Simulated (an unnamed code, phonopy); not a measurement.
Computed results, one entry a study.

```json
{"subject": "Quasi-harmonic thermodynamics of RbBr (Fm-3m)", "lattice_ang": [[0.0, 3.3342, 3.3342], [3.3342, 0.0, 3.3342], [3.3342, 3.3342, 0.0]], "atoms": [["Rb", 0.0, 0.0, 0.0], ["Br", 0.5, 0.5, 0.5]], "method": "DFT LDA, scalar-relativistic, plane waves, PAW", "program": "unnamed code and phonopy 4.10.0", "settings_of_one_run": "cutoff 487.2 eV, 12×12×12 k-mesh, fixed occupations, highest temperature 500 K, menu sort converge, 4×4×4 q-mesh", "cost": "7 runs, 68 min in all on 4 threads of Arm Neoverse V1, shared host (the runs of this entry)", "notes": "The database entry behind the starting cell differs from later determinations by our own check (about 0.5 % short). The program’s warnings: thermal expansion settings.", "results": {"settings_of_these_figures": "LDA, 487.2 eV, k 12×12×12, q 4×4×4", "volume_expansion_coefficient_at_298_k": "111.2 1e-6/K", "c_p_at_298_k": "25.94 J/mol-atom/K", "entropy_at_298_k": "52.95 J/mol-atom/K", "isothermal_bulk_modulus_at_298_k": "15.08 GPa", "grueneisen_parameter_at_298_k": "1.564", "volume_at_298_k": "38.19 Å³/atom", "principal_linear_expansion_coefficients_at_298_k": "37.06, 37.06, 37.06 1e-6/K"}}
```

[Logs are printed without paths, hosts, clocks, repeated set-up lines and the standing remarks that a program may print on its own settings, such as how far it seeks lower states.]

[Hosts, paths, dates, database ids (printed as entryN), source tags and the programs' standing remarks are cut or masked in the printed files.]

[A step with changed settings may run another functional than the one named; its input shows which.]
